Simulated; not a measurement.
The system is TiBr2, space group P-3m1.

Symmetry: P-3m1, No. 164, trigonal system. Conventional cell: a = 3.629 Å, b = 3.629 Å, c = 6.492 Å, α = 90.00°, β = 90.00°, γ = 120.00°. Nearest to Ti lie 6 Br at 2.65 Å. Nearest to Br lie 3 Ti at 2.65 Å. Farther neighbours and most contacts between anions are not listed.

```xyz
6
Lattice="3.6290 0.0000 0.0000 -3.6290 6.2856 0.0000 0.0000 0.0000 6.4920" Properties=species:S:1:pos:R:3 pbc="T T T"
Ti    0.0000    0.0000    0.0000
Ti   -1.8145    3.1428    0.0000
Br    0.0000    2.0952    1.6230
Br   -1.8145    5.2380    1.6230
Br    1.8145    1.0476    4.8690
Br    0.0000    4.1904    4.8690
```

Computed with an electronic-structure code: r²SCAN; plane-wave spin-polarised DFT, collinear, default PAW files, self-consistent single point. Run with cutoff 500 eV, 8×4×4 k-mesh, Fermi-Dirac occupations, smearing width 0.1 eV, r2SCAN, search for lower states off, initial order antiferro q=(0,1/2,0) +-, supercell matrix ([1, 0, 0], [0, 2, 0], [0, 0, 1]), start orbitals atoms, starting moments 1 -1 0 0 0 0 μB. Functional: r²SCAN. The cell is a database entry; whether it is the phase that this substance takes at low temperature was not checked, so the results belong to this structure alone. The program's own search for lower states was off in the run that this rests on.

The database entry behind the starting cell has ideal inner coordinates that were not refined, so it need not match the best structure at ambient conditions.

Predict the site moment.

Opposed moments of equal size cancel, so the cell has no net moment. Symmetry leaves 2 kinds of site among the 6 atoms, and equivalent atoms carry values of equal size. Of the site moment by atom, the largest in size is -1.44 μB, on Ti2.

Site moment by atom:

| atom | site moment (μB) |
| --- | --- |
| Ti1 | 1.44 |
| Ti2 | -1.44 |
| Br3 | 0.00 |
| Br4 | 0.00 |
| Br5 | 0.00 |
| Br6 | 0.00 |

The run (SCF, r2SCAN, spin-polarised, TiBr2, 6 atoms, k-mesh 8×4×4, cutoff 500 eV) took 61 s on 2 threads of Arm Neoverse V1, shared host.

[Logs and program files are shortened in this print: banners, set-up blocks, solver, clock and traceback lines can be left out without a mark of their own.]

[Logs are printed without paths, hosts, clocks, repeated set-up lines and the standing remarks that a program may print on its own settings, such as how far it seeks lower states.]

[Hosts, paths, dates, database ids (printed as entryN), source tags and the programs' standing remarks are cut or masked in the printed files.]

[Where a cell is said to come from a database of computed structures, the database is the Materials Project.]
